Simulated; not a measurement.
# Collinear magnetic orders of Eu in Fm-3m, not its usual structure, part 2 of 2

Does Eu in Fm-3m, not its usual structure prefer parallel or opposed moments?

Plane-wave spin-polarised DFT; first run at r²SCAN with U = 3 eV on Eu f; each input names its own settings.

So far, largest site moment (μB): step 2 (order 1, typed as ferro +) 7.58.

This is not the structure that Eu takes at ambient pressure and room temperature (bcc); it is a model or a phase of other conditions.

## 3. Start 2: antiferro q=(0,0,1/2) +−

Level of this step: r²SCAN with U = 3 eV on Eu f; plane-wave spin-polarised DFT, collinear, default PAW files, self-consistent single point.

Wavevectors q are in fractions of the reciprocal vectors of the first cell as typed.

Opposed moments come next; the k mesh has the same density, so that energies compare.

This order needs a doubled cell of 2 atoms.

input.yaml

```yaml
crystal:
  lattice:
    - [0.0, 2.7893026914, 2.7893026914]
    - [2.7893026914, 0.0, 2.7893026914]
    - [5.5786053828, 5.5786053828, 0.0]
  atoms:
    - { symbol: Eu, position: [0.0, 0.0, 0.0], spin: 7.0 }
    - { symbol: Eu, position: [0.0, 0.0, 0.5], spin: -7.0 }
magnetization:
  spin_polarized: true
kpoints:
  mp_grid: { grid: [10, 10, 5] }
hamiltonian:
  xc: r2scan
  hubbard: { sites: [{ species: Eu, l: f, u_eff: 3.0 }] }
scf:
  occupations: { method: fermi_dirac, width: 0.05 }
checkpoint:
  write: ground.run
  compress: false
  write_wavefunctions: false
  write_every: 100000
```

Launch:

```
$ dft run input.yaml --threads 2 --pin off --max-ram 5120MiB --backend cpu --events-out ev --progress --plain --runs-dir out
```

Numbers of over 12 decimals in the logs are rounded to 6 here.

The program printed:

```text
[...]
band count auto-derived: 30, from the close of a first SCF at 29 (N_el = 34.0; filled up to band 17; 29 by the electrons, moments and atoms)
[...]
Crystal: 2 atoms, lattice volume = 86.805 Å³
Basis set: ecut = 500 eV, 2171 PW (Γ), exchange–correlation on 120×120×240 points (64 copies of the dense FFT grid, shifted against one another)
Bands: 29, of which v1, the nominal top of the filled ones, is band 17 counted from 1 (16 counted from 0)
Symmetry: 12 space group operations
[...]
k-points: 58 of 500
[...]
Starting moments: Σ|m| = 14 μB on 2 of 2 sites
Starting magnetic order: antiferromagnet; a translation exchanges its spin sublattices: spin-degenerate at every k-point
[...]
SCF iter   1: F=—  HF=-17552.652716 eV  |F-HF|=—  |Δ(HF+E_count)|=         —  Δρ=2.77e-1 (↑2.77e-1 ↓2.77e-1)  dr2=4.87e0  dr2_τ=5.74e-1  dr2_m=5.99e1  M=0.000 μB ∫|m|=15.303 μB  β_m=1.00  ethr=3.10e-3  ⟨swp⟩=4.1  Hψ=5929  notcnv=0
[...]
SCF iter  18: F=-17560.105815 eV  HF=-17560.105815 eV  |F-HF|=4.28e-8  |Δ(HF+E_count)|=   2.22e-7  Δρ=3.16e-6 (↑3.16e-6 ↓3.16e-6)  dr2=1.29e-8  dr2_τ=6.93e-10  dr2_m=5.79e-9  M=0.000 μB ∫|m|=15.229 μB  ethr=6.06e-11  ⟨swp⟩=4.2  Hψ=5513  notcnv=0
SCF 1, on 29 bands, converged in 18 iterations: F = -17560.105815 eV; the run's SCF on all bands comes behind
[...]
The result of the SCF on 29 bands, without forces or a stress, told ahead of the SCF on all bands, whose result is the run's:
SCF converged after 18 iterations
Magnetization: 0.0000 μB (17.0000 up, 17.0000 down)
Absolute magnetization: 15.2285 μB (∫|ρ↑−ρ↓|, with the PAW one-centre terms)
[...]
Per-site moments (μB) at R_I (Å): [(7.235919, 1.627176), (-7.235919, 1.627176)]
Free energy (F): -17560.105815 eV
[...]
Internal energy: -17560.089898 eV  (E = F + TS)
E sigma→0 (E₀):  -17560.097856 eV
Entropy (-TS):   -0.015917 eV (-7.958 meV/atom)
Fermi energy:    8.777604 eV
[...]
--- Band table (eV; the first three rows and the last of 116) ---
  k-point 0 ↑: bands = [... 13 lower, 7.3113, 7.3113, 7.3433, 7.8807, 9.7267, 10.8274, 10.8274, 11.5682, ... 8 higher]
  k-point 1 ↑: bands = [... 13 lower, 7.3099, 7.3099, 7.3433, 7.5779, 9.8003, 10.8880, 10.8880, 11.2896, ... 8 higher]
  k-point 2 ↑: bands = [... 13 lower, 7.2547, 7.3078, 7.3078, 7.3433, 10.0938, 10.7332, 10.9962, 10.9962, ... 8 higher]
  k-point 57 ↓: bands = [... 13 lower, 7.3212, 7.3693, 8.2461, 8.6364, 9.3025, 9.3872, 9.7714, 10.8364, ... 8 higher]
Of that result alone: this state was not tested for a lower state beside it, because the mixer in use, unlike msr1, does not test its closes by its own steps (another_mixer; see scf.mixing.algorithm and scf.lower_state_search)
Bands: 30, of which v1, the nominal top of the filled ones, is band 17 counted from 1 (16 counted from 0)
[...]
Starting moments: Σ|m| = 14 μB on 2 of 2 sites; this step starts from the density that it was given
iter 1 solved again at ethr=4.79e-8 eV; its pass at ethr=3.10e-3 eV (dr2=1.63e-5 eV) is discarded
[...]
SCF iter   2: F=-17560.105815 eV  HF=-17560.105815 eV  |F-HF|=2.49e-8  |Δ(HF+E_count)|=   2.80e-8  Δρ=2.57e-6 (↑2.57e-6 ↓2.57e-6)  dr2=1.11e-8  dr2_τ=3.47e-10  dr2_m=3.53e-9  M=0.000 μB ∫|m|=15.229 μB  ethr=3.36e-11  ⟨swp⟩=9.9  Hψ=6915  notcnv=0
SCF 2 converged in 2 iterations: F = -17560.105815 eV  dr2 = 1.11e-8
[...]
SCF converged after 20 iterations (18 of them on 29 bands)
Magnetization: 0.0000 μB (17.0000 up, 17.0000 down)
Absolute magnetization: 15.2285 μB (∫|ρ↑−ρ↓|, with the PAW one-centre terms)
[...]
Per-site moments (μB) at R_I (Å): [(7.235928, 1.627176), (-7.235928, 1.627176)]
Free energy (F): -17560.105815 eV
[...]
Internal energy: -17560.089898 eV  (E = F + TS)
E sigma→0 (E₀):  -17560.097856 eV
Entropy (-TS):   -0.015917 eV (-7.959 meV/atom)
Fermi energy:    8.777598 eV
[...]
--- Band table (eV; the first three rows and the last of 116) ---
  k-point 0 ↑: bands = [... 13 lower, 7.3113, 7.3113, 7.3433, 7.8807, 9.7267, 10.8274, 10.8274, 11.5682, ... 9 higher]
  k-point 1 ↑: bands = [... 13 lower, 7.3099, 7.3099, 7.3433, 7.5779, 9.8003, 10.8879, 10.8879, 11.2896, ... 9 higher]
  k-point 2 ↑: bands = [... 13 lower, 7.2547, 7.3078, 7.3078, 7.3433, 10.0938, 10.7332, 10.9962, 10.9962, ... 9 higher]
  k-point 57 ↓: bands = [... 13 lower, 7.3212, 7.3693, 8.2461, 8.6364, 9.3024, 9.3872, 9.7714, 10.8364, ... 9 higher]
Occupation matrices written to <dir>
```

Elapsed: 27 s, on 2 threads of Arm Neoverse V2, shared host; peak memory 0.8 GiB; 53 s of CPU time.

Site moment by atom:

```csv
atom,site moment (μB)
Eu1,7.24
Eu2,-7.24
```

The run ends antiferromagnetic, with moments up to 7.24 μB, 8.59 meV an atom above the first run in free energy.

## 4. Run 3 (antiferro q=(0,1/2,1/2) +−)

The density is converged from the given moments; the state reached depends on that start.

The cell is doubled to 2 atoms to hold this order.

This run holds the same structure in another cell (b 3.945 → 7.889 Å, c 7.889 → 6.832 Å, α 60.0 → 30.0°, β 60.0 → 54.7°).

input.yaml, the sections that differ from step 3:

```yaml
crystal:
  lattice:
    - [0.0, 2.7893026914, 2.7893026914]
    - [5.5786053828, 0.0, 5.5786053828]
    - [5.5786053828, 2.7893026914, 2.7893026914]
  atoms:
    - { symbol: Eu, position: [0.0, 0.0, 0.0], spin: 7.0 }
    - { symbol: Eu, position: [0.0, 0.5, 0.0], spin: -7.0 }
kpoints:
  mp_grid: { grid: [10, 5, 10] }
# magnetization, hamiltonian, scf, checkpoint: as in step 3
```

The program printed:

```text
[...]
Crystal: 2 atoms, lattice volume = 86.805 Å³
Basis set: ecut = 500 eV, 2173 PW (Γ), exchange–correlation on 120×240×200 points (64 copies of the dense FFT grid, shifted against one another)
Bands: 29, of which v1, the nominal top of the filled ones, is band 17 counted from 1 (16 counted from 0)
Symmetry: 16 space group operations
[...]
k-points: 63 of 500
[...]
k-point 0 ↑: bands = [... 13 lower, 7.3313, 7.3373, 7.3373, 7.7327, 8.7523, 11.1504, 11.4388, 11.4388, ... 9 higher]
  k-point 1 ↑: bands = [... 13 lower, 7.3218, 7.3277, 7.3371, 7.8609, 8.8650, 10.8251, 11.2328, 11.5345, ... 9 higher]
  k-point 2 ↑: bands = [... 13 lower, 7.3193, 7.3362, 7.3412, 8.1257, 9.0762, 10.2561, 10.7303, 11.6621, ... 9 higher]
  k-point 62 ↓: bands = [... 13 lower, 7.3352, 7.4040, 8.3249, 8.8178, 9.4163, 9.4163, 10.1235, 10.1235, ... 9 higher]
Occupation matrices written to <dir>
[key lines of the parts left out:]
SCF converged after 22 iterations (20 of them on 29 bands)
Magnetization: 0.0000 μB (17.0000 up, 17.0000 down)
Free energy (F): -17559.963220 eV
Fermi energy:    8.860019 eV
```

Wall time 32 s (2 threads); peak memory 0.99 GiB.

Site moment by atom:

```csv
atom,site moment (μB)
Eu1,7.08
Eu2,-7.08
```

The run ends antiferromagnetic, with moments up to 7.08 μB, 79.9 meV an atom above the first run in free energy.

## 5. Energies of the orders

Lowest of the starts tried; no proof of the ground state. Ranking, by row:

```csv
typed order,final state,order kept,energy over the lowest (meV an atom),energy (meV a magnetic atom),largest moment (μB),net moment (μB a cell),atoms
ferro +,ferromagnetic,yes,0,0,7.583,8.202,1
"antiferro q=(0,0,1/2) +-",antiferromagnetic,yes,8.588,8.588,7.236,0,2
"antiferro q=(0,1/2,1/2) +-",antiferromagnetic,yes,79.89,79.89,7.081,0,2
```

## 6. Outcome

```json
{
  "lowest state found": "ferromagnetic (typed ferro +)",
  "largest site moment in that state": "7.58 μB",
  "net moment a cell in that state": "8.2 μB",
  "next state": "antiferromagnetic, 8.59 meV a magnetic atom higher"
}
```

**Reading.** Of the runs that finished, the ferromagnetic state from the start «ferro +» lies lowest, with moments up to 7.58 μB, 8.6 meV a magnetic atom below the next, an antiferromagnetic state. These are free energies at a smearing of 0.05 eV; extrapolated to zero width the step to the next state is 7.29 meV a magnetic atom.

What this leaves open: Only free energies at a smearing of 0.05 eV are compared; with states at the Fermi level the differences shift at zero width. Only 3 distinct end states were reached, which is no proof of the ground state: further patterns and wavevectors are not in the ranking. The cell is a computed entry of a database, at its computed volume; whether it is the phase that this substance takes at low temperature was not checked, so the results belong to this structure alone. The 4f shell is half filled, so it carries no orbital moment to first order.

[Logs and program files are shortened in this print: banners, set-up blocks, solver, clock and traceback lines can be left out without a mark of their own.]

[Logs are printed without paths, hosts, clocks, repeated set-up lines and the standing remarks that a program may print on its own settings, such as how far it seeks lower states.]

[Hosts, paths, dates, database ids (printed as entryN), source tags and the programs' standing remarks are cut or masked in the printed files.]

[Where a cell is said to come from a database of computed structures, the database is the Materials Project.]
